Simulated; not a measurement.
**Mg_Hf (−2) in a 96-atom cell of HfO2 (P2_1/c)**

Aim: the structure, spin and electronic states of Mg_Hf in HfO2 (P2_1/c) with charge −2. The model is a cell of 96 host atoms with 1 Hf taken out and 1 Mg put in.

Calculated with an electronic-structure code; plane-wave PAW DFT, r2SCAN; relaxation and single points of a defect supercell at fixed charge in a uniform background.

**1. Set-up**

The cell holds 96 atoms: 31 Hf, 64 O and 1 Mg. Cell: a = 10.229 Å, b = 10.363 Å, c = 10.593 Å, α = 90.0°, β = 99.5°, γ = 90.0°. It derives from HfO2 (space group P2_1/c). Nearest the centre at fractional (0.638, 0.521, 0.604): Mg88 at 0.00 Å, O93 at 2.04 Å, O22 at 2.05 Å, O68 at 2.14 Å, O84 at 2.14 Å, O91 at 2.16 Å, O53 at 2.24 Å, O90 at 2.25 Å. The cell carries charge −2.

The host's dielectric constants go in as inputs: principal values (4.68, 5.06, 5.10) for the electrons alone, principal values (15.30, 19.46, 21.76) with the ions, computed on the host (DFPT, PBEsol, on the r2SCAN cell), and a cell off the functional's own equilibrium shifts the ionic part.

The cell's shortest repeat is 10.2 Å.

**2. Relaxing the atoms, r2SCAN**

Each atom starts 0.05 Å or so off its site in a random direction. Forces are taken at one point at (¼, ¼, ¼). The cell holds 2 electrons more than the neutral one, with a uniform background that keeps it neutral on the whole.

qm2.relax/input.yaml

```yaml
crystal:
  lattice:
    - [5.11472524, 0.0, 0.00439096]
    - [0.0, 5.18131434, 0.0]
    - [-0.8752188, 0.0, 5.22383757]
  atoms:
    - { symbol: Hf, position: [0.27617734, 0.45817284, 0.70826142] }
    - { symbol: Hf, position: [0.72382266, 0.95817284, 0.79173858] }
    - { symbol: Hf, position: [0.72382266, 0.54182716, 0.29173858] }
    - { symbol: Hf, position: [0.27617734, 0.04182716, 0.20826142] }
    - { symbol: O, position: [0.44799697, 0.74237157, 0.97842192] }
    - { symbol: O, position: [0.55200303, 0.24237157, 0.52157808] }
    - { symbol: O, position: [0.55200303, 0.25762843, 0.02157808] }
    - { symbol: O, position: [0.44799697, 0.75762843, 0.47842192] }
    - { symbol: O, position: [0.06994267, 0.33347536, 0.34426322] }
    - { symbol: O, position: [0.93005733, 0.83347536, 0.15573678] }
    - { symbol: O, position: [0.93005733, 0.66652464, 0.65573678] }
    - { symbol: O, position: [0.06994267, 0.16652464, 0.84426322] }
  supercell: [2, 2, 2]
  defects: [{ substitution: { at: 87, symbol: Mg } }]
total_charge: -2
basis:
  ecutwfc: 500
  xc_grid: 2
hamiltonian:
  xc: r2scan
  pseudopotentials: { kind: paw, paw: { folder: soft_1 } }
kpoints:
  mp_grid: { grid: [1, 1, 1], shift: [0.25, 0.25, 0.25] }
scf:
  occupations: { method: fixed }
  max_iter: 100
output:
  forces: true
  charged_corrections:
    epsilon: [[5.04, 0.0, 0.14], [0.0, 5.06, 0.0], [0.14, 0.0, 4.74]]
    static_epsilon: [[21.35, 0.0, 1.58], [0.0, 19.46, 0.0], [1.58, 0.0, 15.71]]
relax:
  f_tol: 0.02
  max_steps: 80
  random_displacement: { amplitude: 0.05, seed: 5963 }
checkpoint:
  write: "../qm2.relax.run"
  compress: false
  write_wavefunctions: true
  write_every: 100000
```

On the command line:

```
> dft run input.yaml --threads 32 --pin off --max-ram 56524MiB --backend cuda --events-out ev --progress --plain --runs-dir out --max-vram 78GiB
```

Numbers of over 12 decimals in the logs are rounded to 6 here.

The program printed:

```text
[... repeated set-up lines and file paths are left out, and long positions are rounded to six places ...]
Engine: dft, aarch64-unknown-linux-gnu
Pseudopotentials: kind: paw
Pseudopotential: Hf, paw, valence charge 26, recommended cutoff 500 eV (meta_gga), soft_1/Hf.paw
Pseudopotential: O, paw, valence charge 6, recommended cutoff 500 eV (meta_gga), soft_1/O.paw
Pseudopotential: Mg, paw, valence charge 10, recommended cutoff 500 eV (meta_gga), soft_1/Mg.paw
Functional definition: r2SCAN
  parameter k0 = 0.174
  parameter k1 = 0.065
  parameter a1 = 4.9479
  exchange = r2scan_x(k0 = k0, k1 = k1, a1 = a1)
  correlation = r2scan_c
[...]
Crystal: 96 atoms, lattice volume = 1107.655 Å³
Basis set: ecut = 500 eV, 28081 PW (Γ), exchange–correlation on 150×160×160 points (8 copies of the dense FFT grid, shifted against one another)
Bands: 722, of which v1, the nominal top of the filled ones, is band 601 counted from 1 (600 counted from 0)
Symmetry: 1 space group operations
k-points: 1
Non-local potential: Hf, projectors of the file, l = 0: 3, l = 1: 2, l = 2: 2, l = 3: 3
Non-local potential: O, projectors of the file, l = 0: 2, l = 1: 2, l = 2: 1
Non-local potential: Mg, projectors of the file, l = 0: 3, l = 1: 2, l = 2: 1
PAW form: soft (Blöchl's): semilocal exchange-correlation on the pseudo side does not see the compensation charge
PAW frozen core: Hf, regenerated for the run's functional (the file was generated under x = pbe(κ = 0.804, μ = 0.219515), c = pbe(β = 0.066725))
PAW frozen core: O, regenerated for the run's functional (the file was generated under x = pbe(κ = 0.804, μ = 0.219515), c = pbe(β = 0.066725))
PAW frozen core: Mg, regenerated for the run's functional (the file was generated under x = pbe(κ = 0.804, μ = 0.219515), c = pbe(β = 0.066725))
PAW one-centre angular grid: Hf, 974 points (default); XC on 224 Gauss nodes
PAW one-centre angular grid: O, 302 points (default); XC on 160 Gauss nodes
PAW one-centre angular grid: Mg, 302 points (default); XC on 224 Gauss nodes
Initial density: superposition of atomic densities (chi_scale 0.1, normalization cell, long waves kept (reshape's long-wave potential 0.33 eV rms))
Initial wavefunctions: pseudopotential atomic-orbital guess
[...]
Functional: x = r2scan, c = r2scan; τ floored in thin density (d = 2e-4 eV/Å³)
SCF iter   1: F=—  HF=-526230.874148 eV  |F-HF|=—  |Δ(HF+E_count)|=         —  Δρ=8.37e-2  dr2=5.96e1  dr2_τ=5.15e0  ethr=3.10e-3  ⟨swp⟩=4.0  Hψ=1942  notcnv=0  defer=117
preconditioner: auto → Resta (q_TF=auto, 2.766 Å⁻¹)  ε∞=4.6  [insulator: Δε(μ)=3.058 eV  Ē_g=19.859 eV  n_scr=410 (ndim 8)  ℏωp=37.5 eV  f_vac=0.008  ε∞_Penn≈4.6]
SCF iter   2: F=—  HF=-526226.950156 eV  |F-HF|=—  |Δ(HF+E_count)|=    3.92e0  Δρ=4.29e-2  dr2=1.71e1  dr2_τ=1.19e0  ethr=3.10e-3  ⟨swp⟩=2.0  Hψ=1406  notcnv=0  defer=117
[...]
SCF iter  11: F=-526226.167825 eV  HF=-526226.167825 eV  |F-HF|=4.40e-8  |Δ(HF+E_count)|=   1.01e-6  Δρ=1.11e-5  dr2=9.96e-7  dr2_τ=1.07e-7  ethr=8.32e-10  ⟨swp⟩=4.0  Hψ=2528  notcnv=0
SCF 1 converged in 11 iterations: F = -526226.167825 eV  dr2 = 9.96e-7
  greatest PAW one-centre occupation: 1.000 electrons in one spin orbital (limit 2), on the Mg atom at site 87 (counted from 0), in its partial waves of l = 0
relax step   1: F+E_penalty+E_count = -526226.16782455 eV  Δ(F+E_penalty+E_count) = +0.000e0 eV  max|allowed force component| = 3.047e0 eV/Å  Δτ_max = 0.0000 Å  (11 SCF iters, dr2 threshold 1.00e-5 eV, accepted)
[... the SCF cycles and remarks between the steps are left out from here to the last step ...]
relax step   2: F+E_penalty+E_count = -526227.97631703 eV  Δ(F+E_penalty+E_count) = -1.808e0 eV  max|allowed force component| = 1.216e0 eV/Å  Δτ_max = 0.1175 Å  (7 SCF iters, dr2 threshold 1.00e-4 eV, accepted)
relax step   3: F+E_penalty+E_count = -526228.76858587 eV  Δ(F+E_penalty+E_count) = -7.923e-1 eV  max|allowed force component| = 6.916e-1 eV/Å  Δτ_max = 0.2000 Å  (7 SCF iters, dr2 threshold 9.24e-5 eV, accepted)
relax step   4: F+E_penalty+E_count = -526228.83786154 eV  Δ(F+E_penalty+E_count) = -6.928e-2 eV  max|allowed force component| = 1.087e-1 eV/Å  Δτ_max = 0.1208 Å  (5 SCF iters, dr2 threshold 7.62e-5 eV, accepted)
relax step   5: F+E_penalty+E_count = -526228.84193280 eV  Δ(F+E_penalty+E_count) = -4.071e-3 eV  max|allowed force component| = 2.864e-2 eV/Å  Δτ_max = 0.0201 Å  (6 SCF iters, dr2 threshold 7.38e-7 eV, accepted)
[...]
SCF 6 converged in 6 iterations: F = -526228.842389 eV  dr2 = 4.46e-8
relax step   6: F+E_penalty+E_count = -526228.84238928 eV  Δ(F+E_penalty+E_count) = -4.565e-4 eV  max|allowed force component| = 8.740e-3 eV/Å  Δτ_max = 0.0030 Å  (6 SCF iters, accepted)
[...]
SCF 7 converged in 2 iterations: F = -526228.842389 eV  dr2 = 1.47e-8
[...]
SCF converged after 2 iterations
[...]
- { symbol: Hf, position: [0.367885, 0.767067, 0.646986] }
    - { symbol: Hf, position: [0.138027, 0.520460, 0.603588] }
    - { symbol: O, position: [0.223871, 0.871352, 0.989450] }
    - { symbol: O, position: [0.276132, 0.620139, 0.761138] }
    - { symbol: O, position: [0.274992, 0.628613, 0.510559] }
    - { symbol: O, position: [0.224574, 0.877701, 0.739156] }
    - { symbol: O, position: [0.035418, 0.666600, 0.672190] }
    - { symbol: O, position: [0.463665, 0.918527, 0.578585] }
    - { symbol: O, position: [0.465117, 0.832855, 0.829517] }
    - { symbol: O, position: [0.036559, 0.582885, 0.922510] }
    - { symbol: Hf, position: [0.638792, 0.228882, 0.355806] }
    - { symbol: Hf, position: [0.857518, 0.480366, 0.399911] }
    - { symbol: Hf, position: [0.861230, 0.272466, 0.146799] }
    - { symbol: Hf, position: [0.638008, 0.021095, 0.103574] }
    - { symbol: O, position: [0.726165, 0.366237, 0.488581] }
    - { symbol: O, position: [0.775655, 0.121245, 0.261603] }
    - { symbol: O, position: [0.775994, 0.129736, 0.011110] }
    - { symbol: O, position: [0.722320, 0.379162, 0.239729] }
    - { symbol: O, position: [0.534828, 0.166747, 0.171159] }
    - { symbol: O, position: [0.964961, 0.416430, 0.077793] }
    - { symbol: O, position: [0.963386, 0.333560, 0.328145] }
    - { symbol: O, position: [0.534132, 0.083078, 0.422385] }
    - { symbol: Hf, position: [0.639461, 0.231984, 0.853127] }
    - { symbol: Hf, position: [0.859796, 0.480251, 0.893517] }
    - { symbol: Hf, position: [0.858014, 0.274367, 0.646440] }
    - { symbol: Hf, position: [0.638107, 0.020700, 0.605019] }
    - { symbol: O, position: [0.723117, 0.371772, 0.991260] }
    - { symbol: O, position: [0.776169, 0.120758, 0.761465] }
    - { symbol: O, position: [0.775592, 0.126368, 0.512129] }
    - { symbol: O, position: [0.726360, 0.378291, 0.743181] }
    - { symbol: O, position: [0.535139, 0.166695, 0.672492] }
    - { symbol: O, position: [0.965632, 0.416778, 0.578966] }
    - { symbol: O, position: [0.967304, 0.335159, 0.827613] }
    - { symbol: O, position: [0.535517, 0.082603, 0.921323] }
    - { symbol: Hf, position: [0.636879, 0.725182, 0.357920] }
    - { symbol: Hf, position: [0.860666, 0.977437, 0.397224] }
    - { symbol: Hf, position: [0.859794, 0.770755, 0.145950] }
    - { symbol: Hf, position: [0.637379, 0.521547, 0.105184] }
    - { symbol: O, position: [0.721417, 0.870726, 0.489875] }
    - { symbol: O, position: [0.774573, 0.621017, 0.260556] }
    - { symbol: O, position: [0.775009, 0.627399, 0.012968] }
    - { symbol: O, position: [0.723711, 0.879470, 0.239286] }
    - { symbol: O, position: [0.534935, 0.669066, 0.170553] }
    - { symbol: O, position: [0.964640, 0.916382, 0.078140] }
    - { symbol: O, position: [0.964389, 0.832970, 0.327458] }
    - { symbol: O, position: [0.531950, 0.582933, 0.415983] }
    - { symbol: Hf, position: [0.637866, 0.724592, 0.850070] }
    - { symbol: Hf, position: [0.861138, 0.977729, 0.895262] }
    - { symbol: Hf, position: [0.857363, 0.764695, 0.645367] }
    - { symbol: Mg, position: [0.630484, 0.514798, 0.598548] }
    - { symbol: O, position: [0.724254, 0.870456, 0.988947] }
    - { symbol: O, position: [0.785985, 0.627846, 0.769119] }
    - { symbol: O, position: [0.778662, 0.629320, 0.508438] }
    - { symbol: O, position: [0.723856, 0.879808, 0.739406] }
    - { symbol: O, position: [0.537261, 0.668265, 0.673153] }
    - { symbol: O, position: [0.963953, 0.914171, 0.577480] }
    - { symbol: O, position: [0.967211, 0.835682, 0.827766] }
    - { symbol: O, position: [0.534433, 0.581480, 0.922848] }
```

Wall time 11 s (1 × NVIDIA GB200 with 32 threads of Arm Neoverse V2, shared host); peak memory 2.6 GiB; 32 s of CPU time.

Relaxation path:

| step | energy less that of the first step (eV) | largest force component (eV/Å) |
| --- | --- | --- |
| 1 | 0.0000 | 3.0467 |
| 2 | -1.8085 | 1.2157 |
| 3 | -2.6008 | 0.6916 |
| 4 | -2.6700 | 0.1087 |
| 5 | -2.6741 | 0.0286 |
| 6 | -2.6746 | 0.0087 |

The atoms that moved most (Å, from the sites as typed, ahead of the random displacement, the mean shift of all atoms taken out):

| atom | dx | dy | dz | length |
| --- | --- | --- | --- | --- |
| O90 | 0.093 | 0.072 | 0.085 | 0.145 |
| Mg88 | -0.062 | -0.060 | -0.061 | 0.106 |
| Hf39 | 0.065 | -0.037 | 0.009 | 0.075 |
| Hf87 | -0.040 | -0.061 | -0.008 | 0.073 |
| O84 | -0.014 | 0.000 | -0.067 | 0.068 |
| Hf85 | 0.011 | -0.043 | -0.045 | 0.063 |
| Hf50 | -0.046 | 0.016 | 0.040 | 0.063 |
| O22 | -0.055 | -0.021 | -0.020 | 0.062 |

The largest force component ends at 0.0087 eV/Å, within the tolerance of 0.02 eV/Å. The energy fell by 2.67 eV, counted from the randomly displaced start.

Neighbours of Mg88 at the end:

| atom | distance (Å) |
| --- | --- |
| O22 | 2.021 |
| O93 | 2.076 |
| O84 | 2.148 |
| O68 | 2.195 |
| O53 | 2.249 |
| O91 | 2.257 |
| O90 | 2.495 |
| Hf2 | 3.170 |

**3. Single point**

The relaxed structure is kept and the sampling changed to a 2×2×2 shifted mesh. This run also reports how far each state near the gap is spread.

The sampling is now a 2×2×2 shifted mesh.

qm2.point/input.yaml

```yaml
crystal:
  checkpoint: "../qm2.relax.run"
  host: checkpoint
total_charge: -2
basis:
  ecutwfc: 500
  xc_grid: 2
hamiltonian:
  xc: r2scan
  pseudopotentials: { kind: paw, paw: { folder: soft_1 } }
kpoints:
  mp_grid: { grid: [2, 2, 2], shift: [0.5, 0.5, 0.5] }
scf:
  occupations: { method: fermi_dirac, width: 0.01 }
  max_iter: 100
output:
  forces: true
  eigenvalues: true
  charged_corrections:
    epsilon: [[5.04, 0.0, 0.14], [0.0, 5.06, 0.0], [0.14, 0.0, 4.74]]
    static_epsilon: [[21.35, 0.0, 1.58], [0.0, 19.46, 0.0], [1.58, 0.0, 15.71]]
    defect_position: [0.638089, 0.520914, 0.604131]
  eigenstates: { localisation: true }
  populations: true
checkpoint:
  read: "../qm2.relax.run"
  write: "../qm2.point.run"
  compress: false
  write_wavefunctions: false
  write_every: 100000
```

The program printed:

```text
crystal.checkpoint: the structure is that of <dir>, a `relax` run, at its step 6: its result, under r2scan at a charge of -2 e; 96 atoms read, 0 with a starting moment; crystal.structure_sha256 for th [...]
[...]
Crystal: 96 atoms, lattice volume = 1107.655 Å³
Basis set: ecut = 500 eV, 28081 PW (Γ), exchange–correlation on 150×160×160 points (8 copies of the dense FFT grid, shifted against one another)
Bands: 722, of which v1, the nominal top of the filled ones, is band 601 counted from 1 (600 counted from 0)
[...]
SCF iter   2: F=—  HF=-526228.834375 eV  |F-HF|=—  |Δ(HF+E_count)|=   1.10e-6  Δρ=1.84e-5  dr2=1.96e-6  dr2_τ=1.59e-7  ethr=7.53e-10  ⟨swp⟩=2.0  Hψ=4600  notcnv=0
[...]
SCF iter   4: F=-526228.834375 eV  HF=-526228.834375 eV  |F-HF|=9.55e-9  |Δ(HF+E_count)|=   1.35e-8  Δρ=1.69e-6  dr2=2.16e-8  dr2_τ=1.87e-9  ethr=8.32e-12  ⟨swp⟩=4.0  Hψ=10105  notcnv=0
SCF 1 converged in 4 iterations: F = -526228.834375 eV  dr2 = 2.16e-8
[...]
SCF converged after 4 iterations
[...]
--- Löwdin populations: 96 sites ---
[...]
spilling = 0.002810 (of n_electrons = 1202.000000)
[...]
```

It took 5.6 s on 1 × NVIDIA GB200 with 32 threads; peak memory 3.9 GiB; 64 s of CPU time.

The column dr2 measures how far the density is from self-consistency, as an energy; F and HF (Harris–Foulkes) agree once it is small.

Under r2SCAN at a 2×2×2 shifted mesh the largest force component on this structure is 0.01 eV/Å.

From eigenstates.tsv, first k-point; energies on the run's zero. The participation number counts the atoms that a state is spread over, of 96; bands count from 0.

| spin | band | energy (eV) | occupation | participation | largest share on | share |
| --- | --- | --- | --- | --- | --- | --- |
| both | 595 | 11.958 | 2.00 | 18.6 | O84 | 0.14 |
| both | 596 | 12.017 | 2.00 | 20.4 | O90 | 0.14 |
| both | 597 | 12.045 | 2.00 | 30.9 | O22 | 0.09 |
| both | 598 | 12.070 | 2.00 | 25.9 | O93 | 0.11 |
| both | 599 | 12.207 | 2.00 | 22.0 | O94 | 0.07 |
| both | 600 | 12.314 | 2.00 | 15.5 | O93 | 0.17 |
| both | 601 | 17.095 | 0.00 | 52.2 | Hf4 | 0.04 |
| both | 602 | 17.188 | 0.00 | 58.4 | Hf74 | 0.04 |
| both | 603 | 17.296 | 0.00 | 62.0 | Hf4 | 0.04 |
| both | 604 | 17.427 | 0.00 | 46.1 | Hf3 | 0.05 |
| both | 605 | 17.458 | 0.00 | 54.3 | Hf40 | 0.04 |

Under r2SCAN at the first k-point of a 2×2×2 shifted mesh, the highest filled state is spread over 16 of 96 atoms, and the lowest empty one, 4.78 eV above it, is spread over 52 of 96 atoms.

From the caveats of place-levels on the r2SCAN run of this state at a 2×2×2 shifted mesh, each cut to its opening words:

- charge −2: it parts from the run at its places by a charge that spreads by about 3.8 Å along one vector (1.8 Å or more is wide), by its potential at epsilon [[5.04, 0, [...]
- charge −2: its displacements don't fall off away from the defect: farther atoms stand 0.013 Å off the host's places

**4. What came out**

* charge: −2
* total moment: none, the run has no spin polarisation
* energy gained in the first finished relaxation of this state as set up: 2.67 eV, from the randomly displaced start
* largest displacement from the ideal sites: 0.15 Å
* neighbours of Mg88: O 2.02, O 2.08, O 2.15, O 2.19, O 2.25, O 2.26 Å
* move of Mg88 off its site: 0.11 Å
* highest filled state at the first k-point: spread over 16 of 96 atoms
* lowest empty state at the first k-point: 4.78 eV above it, spread over 52 of 96 atoms

In words: At charge −2 the cell relaxes by 2.67 eV from its start (a figure that depends in part on that start) in its first finished relaxation; after the last one (r2SCAN) atoms stand up to 0.15 Å from the ideal sites; at the first k-point the highest filled state is spread over 16 of 96 atoms and the lowest empty one lies 4.78 eV above it. place-levels (r2SCAN) holds charge −2 at 0 μB, and puts (−1/−2) at 0.32 eV above the valence top, with a gap of 4.60 eV. The energy fell by 2.675 eV from the randomly displaced start; against the sites as typed, O90 ends farthest off, by 0.15 Å, once the mean shift is taken out. Against a neutral run at the same places, place-levels reads the difference in charge as wide (3.82 Å where it is widest against the cell, wide from 1.79 Å); the carrier so read can be that of either run. What this leaves open: r2SCAN makes the gap too small and tends to spread out bound carriers; spin–orbit coupling, which can matter with heavy atoms, is left out.

[Logs are printed without paths, hosts, clocks, repeated set-up lines and the standing remarks that a program may print on its own settings, such as how far it seeks lower states.]

[Hosts, paths, dates, database ids (printed as entryN), source tags and the programs' standing remarks are cut or masked in the printed files.]

[A defect's name tells the site on which it was built; relaxed atoms can leave that site.]

[For some hosts the program warned that the k-mesh of the response run may be too coarse for force constants and the static dielectric constant; such warnings are not shown here.]
